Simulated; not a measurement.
# Collinear magnetic orders of CrO2, part 2 of 2

Wanted: the moments of CrO2 and the energy of each order that was tried.

Plane-wave spin-polarised DFT; first run at PBE with U = 3.5 eV on Cr d; each input names its own settings.

So far, largest site moment (μB): step 2 (order 1, typed as ferro ++) 1.98; step 3 (order 2, typed as antiferro +−) 1.73; step 4 (run 3 (antiferro q=(0,1/2,0) +−+−)) 1.90; step 5 (run 4 (antiferro q=(0,0,1/2) +−+−)) 1.82.

**6. Start 5: antiferro q=(1/2,1/2,1/2) +−+−**

Level of this step: PBE with U = 3.5 eV on Cr d; plane-wave spin-polarised DFT, collinear, default PAW files, self-consistent single point.

The density is converged from the given moments; the state reached depends on that start.

The shells start from the occupation matrices of the lowest run so far, in the hope that the orders share one orbital state.

This order needs a doubled cell of 12 atoms.

This run holds the same structure in another cell (a 4.421 → 8.842 Å, b 4.421 → 6.252 Å, c 5.834 → 5.297 Å, α 90.0 → 53.8°, β 90.0 → 33.4°, γ 90.0 → 45.0°).

Input file input.yaml:

```yaml
crystal:
  lattice:
    - [8.842, 0.0, 0.0]
    - [4.421, 4.421, 0.0]
    - [4.421, 0.0, 2.917]
  atoms:
    - { symbol: Cr, position: [0.0, 0.0, 0.0], spin: 3.0 }
    - { symbol: Cr, position: [0.5, 0.0, 0.0], spin: -3.0 }
    - { symbol: Cr, position: [0.75, 0.5, 0.5], spin: 3.0 }
    - { symbol: Cr, position: [0.25, 0.5, 0.5], spin: -3.0 }
    - { symbol: O, position: [0.0, 0.301, 0.0] }
    - { symbol: O, position: [0.5, 0.301, 0.0] }
    - { symbol: O, position: [0.449, 0.801, 0.5] }
    - { symbol: O, position: [0.949, 0.801, 0.5] }
    - { symbol: O, position: [0.0, 0.699, 0.0] }
    - { symbol: O, position: [0.5, 0.699, 0.0] }
    - { symbol: O, position: [0.051, 0.199, 0.5] }
    - { symbol: O, position: [0.551, 0.199, 0.5] }
magnetization:
  spin_polarized: true
kpoints:
  mp_grid: { grid: [7, 7, 14] }
hamiltonian:
  xc: pbe
  hubbard:
    occupation_matrices:
      a0_more:
        matrix:
          - [0.809, 0.0, 0.0, 0.0, 0.2565]
          - [0.0, 0.6365, 0.2449, 0.0, 0.0]
          - [0.0, 0.2449, 0.6365, 0.0, 0.0]
          - [0.0, 0.0, 0.0, 0.69, 0.0]
          - [0.2565, 0.0, 0.0, 0.0, 0.5918]
      a0_less:
        matrix:
          - [0.1461, 0.0, 0.0, 0.0, -0.0934]
          - [0.0, 0.2021, -0.0849, 0.0, 0.0]
          - [0.0, -0.0849, 0.2021, 0.0, 0.0]
          - [0.0, 0.0, 0.0, 0.1287, 0.0]
          - [-0.0934, 0.0, 0.0, 0.0, 0.2309]
      a1_more:
        matrix:
          - [0.809, 0.0, 0.0, 0.0, -0.2565]
          - [0.0, 0.6365, -0.2449, 0.0, 0.0]
          - [0.0, -0.2449, 0.6365, 0.0, 0.0]
          - [0.0, 0.0, 0.0, 0.69, 0.0]
          - [-0.2565, 0.0, 0.0, 0.0, 0.5918]
      a1_less:
        matrix:
          - [0.1461, 0.0, 0.0, 0.0, 0.0934]
          - [0.0, 0.2021, 0.0849, 0.0, 0.0]
          - [0.0, 0.0849, 0.2021, 0.0, 0.0]
          - [0.0, 0.0, 0.0, 0.1287, 0.0]
          - [0.0934, 0.0, 0.0, 0.0, 0.2309]
    sites:
      - { site: 0, l: d, u_eff: 3.5, starting_ns: [{ spin: up, occupation_matrix: a0_more }, { spin: down, occupation_matrix: a0_less }] }
      - { site: 1, l: d, u_eff: 3.5, starting_ns: [{ spin: up, occupation_matrix: a0_less }, { spin: down, occupation_matrix: a0_more }] }
      - { site: 2, l: d, u_eff: 3.5, starting_ns: [{ spin: up, occupation_matrix: a1_more }, { spin: down, occupation_matrix: a1_less }] }
      - { site: 3, l: d, u_eff: 3.5, starting_ns: [{ spin: up, occupation_matrix: a1_less }, { spin: down, occupation_matrix: a1_more }] }
scf:
  occupations: { method: fermi_dirac, width: 0.1 }
  lower_state_search: "off"
checkpoint:
  write: ground.run
  compress: false
  write_wavefunctions: false
  write_every: 100000
```

The run is started by

```
$ dft run input.yaml --threads 4 --pin off --max-ram 8192MiB --backend cpu --events-out ev --progress --plain --runs-dir out
```

Numbers of over 12 decimals in the logs are rounded to 6 here.

What it wrote:

```text
[...]
Crystal: 12 atoms, lattice volume = 114.027 Å³
Basis set: ecut = 420 eV, 2209 PW (Γ)
Bands: 70, of which v1, the nominal top of the filled ones, is band 52 counted from 1 (51 counted from 0)
Symmetry: 8 space group operations
[...]
k-points: 80 of 686 (time reversal used)
[...]
Starting moments: Σ|m| = 12 μB on 4 of 12 sites
[...]
Free energy (F): -18041.282907 eV
[...]
Internal energy: -18041.227184 eV  (E = F + TS)
E sigma→0 (E₀):  -18041.255045 eV
Entropy (-TS):   -0.055723 eV (-4.644 meV/atom)
Fermi energy:    10.188302 eV
[...]
--- Specified on-site occupations, and those of the state reported ---
  electrons in the specified blocks: 17.0948 specified, 16.9817 found
[...]
Occupation matrices written to <dir>
[key lines of the parts left out:]
SCF converged after 15 iterations
Magnetization: 0.0000 μB (52.0000 up, 52.0000 down)
```

Wall time 26 s (4 threads of Arm Neoverse V2, shared host); peak memory 1.2 GiB; 1.7 min of CPU time.

The run ends antiferromagnetic, with moments up to 1.81 μB, 66.9 meV an atom above the first run in free energy.

**7. Order 6, typed as antiferro q=(0,1/2,1/2) +−+−**

To compare like with like, the orbital state of the lowest run so far is carried over.

This order needs a doubled cell of 12 atoms.

This run holds the same structure in another cell (a 8.842 → 4.421 Å, b 6.252 → 8.842 Å, α 53.8 → 33.4°, β 33.4 → 90.0°, γ 45.0 → 90.0°).

input.yaml, the sections that differ from step 6:

```yaml
crystal:
  lattice:
    - [4.421, 0.0, 0.0]
    - [0.0, 8.842, 0.0]
    - [0.0, 4.421, 2.917]
  atoms:
    - { symbol: Cr, position: [0.0, 0.0, 0.0], spin: 3.0 }
    - { symbol: Cr, position: [0.0, 0.5, 0.0], spin: -3.0 }
    - { symbol: Cr, position: [0.5, 0.0, 0.5], spin: 3.0 }
    - { symbol: Cr, position: [0.5, 0.5, 0.5], spin: -3.0 }
    - { symbol: O, position: [0.301, 0.1505, 0.0] }
    - { symbol: O, position: [0.301, 0.6505, 0.0] }
    - { symbol: O, position: [0.199, 0.1505, 0.5] }
    - { symbol: O, position: [0.199, 0.6505, 0.5] }
    - { symbol: O, position: [0.699, 0.3495, 0.0] }
    - { symbol: O, position: [0.699, 0.8495, 0.0] }
    - { symbol: O, position: [0.801, 0.8495, 0.5] }
    - { symbol: O, position: [0.801, 0.3495, 0.5] }
kpoints:
  mp_grid: { grid: [7, 6, 10] }
# magnetization, hamiltonian, scf, checkpoint: as in step 6
```

What it wrote:

```text
[...]
Crystal: 12 atoms, lattice volume = 114.027 Å³
Basis set: ecut = 420 eV, 2241 PW (Γ)
Bands: 70, of which v1, the nominal top of the filled ones, is band 52 counted from 1 (51 counted from 0)
Symmetry: 4 space group operations
[...]
k-points: 128 of 420
[...]
Starting moments: Σ|m| = 12 μB on 4 of 12 sites
[...]
Free energy (F): -18041.268142 eV
[...]
Internal energy: -18041.203310 eV  (E = F + TS)
E sigma→0 (E₀):  -18041.235726 eV
Entropy (-TS):   -0.064831 eV (-5.403 meV/atom)
Fermi energy:    10.193289 eV
[...]
--- Specified on-site occupations, and those of the state reported ---
  electrons in the specified blocks: 17.0948 specified, 16.9825 found
[...]
Occupation matrices written to <dir>
[key lines of the parts left out:]
SCF converged after 20 iterations
Magnetization: 0.0000 μB (52.0000 up, 52.0000 down)
```

Run time: 40 s. Hardware: 4 threads; peak memory 1.7 GiB.

The run ends antiferromagnetic, with moments up to 1.81 μB, 68.1 meV an atom above the first run in free energy.

**8. Ranking**

Lowest of the starts tried; no proof of the ground state. Ranking, by row:

```
                   typed order        final state  order kept  energy over the lowest (meV an atom)  energy (meV a magnetic atom)  largest moment (μB)  net moment (μB a cell)  atoms
                      ferro ++      ferromagnetic         yes                                     0                             0                1.985                       4      6
    antiferro q=(0,1/2,0) +-+-  antiferromagnetic         yes                                 44.38                         133.1                1.902                       0     12
antiferro q=(1/2,1/2,1/2) +-+-  antiferromagnetic         yes                                 66.86                         200.6                1.814                       0     12
  antiferro q=(0,1/2,1/2) +-+-  antiferromagnetic         yes                                 68.09                         204.3                1.814                       0     12
    antiferro q=(0,0,1/2) +-+-  antiferromagnetic         yes                                 69.32                           208                1.819                       0     12
                  antiferro +-  antiferromagnetic         yes                                  90.5                         271.5                1.732                       0      6
```

**9. Against a Heisenberg model**

Couplings from a run on the lowest state (constrained moments), the nearest shells, then any above a tenth of the largest J:

```
 pair  distance (Å)  mean J (meV)  range within the shell (meV)
Cr–Cr          2.92          17.4                             0
Cr–Cr          3.45          14.3                             0
Cr–Cr          4.42          1.41                             0
Cr–Cr          5.30         0.834                             0
Cr–Cr          5.38        -0.127                             0
Cr–Cr          5.83        -0.492                             0
Cr–Cr          6.25        -0.709                          0.27
Cr–Cr          6.90       -0.0159                         0.015
```

With E = −Σ J e·e over ordered pairs, summed pair by pair out to 10.68 Å, the orders cost (meV a magnetic atom):

```
                   typed order  self-consistent  from the couplings
                      ferro ++              0.0                 0.0
    antiferro q=(0,1/2,0) +-+-            133.1               120.8
antiferro q=(1/2,1/2,1/2) +-+-            200.6               194.2
  antiferro q=(0,1/2,1/2) +-+-            204.3               190.8
    antiferro q=(0,0,1/2) +-+-            208.0               196.0
                  antiferro +-            271.5               226.5
```

**10. What came out**

| Quantity | Value |
| --- | --- |
| lowest state found | ferromagnetic (typed ferro ++) |
| largest site moment in that state | 1.98 μB |
| net moment a cell in that state | 4 μB |
| next state | antiferromagnetic, 133 meV a magnetic atom higher |

What this shows: Of the runs that finished, the ferromagnetic state from the start «ferro ++» lies lowest, with moments up to 1.98 μB, 133 meV a magnetic atom below the next, an antiferromagnetic state. The couplings rank the orders otherwise than the self-consistent runs; why was not tested.

Caveats: The k meshes of the cells are not all equivalent, which blurs small differences. Only free energies at a smearing of 0.1 eV are compared; with states at the Fermi level the differences shift at zero width. Only 6 distinct collinear end states were compared; further patterns, canted and longer-period orders are not in the ranking. The cell is a database entry; whether it is the phase that this substance takes at low temperature was not checked, so the results belong to this structure alone. This state has no gap, for one spin at least. Whether the real crystal is a metal was not checked: correlation or a distortion that this level or cell lacks can open a gap in such compounds, and a U can create order in a metal.

[Logs and program files are shortened in this print: banners, set-up blocks, solver, clock and traceback lines can be left out without a mark of their own.]

[Logs are printed without paths, hosts, clocks, repeated set-up lines and the standing remarks that a program may print on its own settings, such as how far it seeks lower states.]

[Hosts, paths, dates, database ids (printed as entryN), source tags and the programs' standing remarks are cut or masked in the printed files.]

[Where a cell is said to come from a database of computed structures, the database is the Materials Project.]
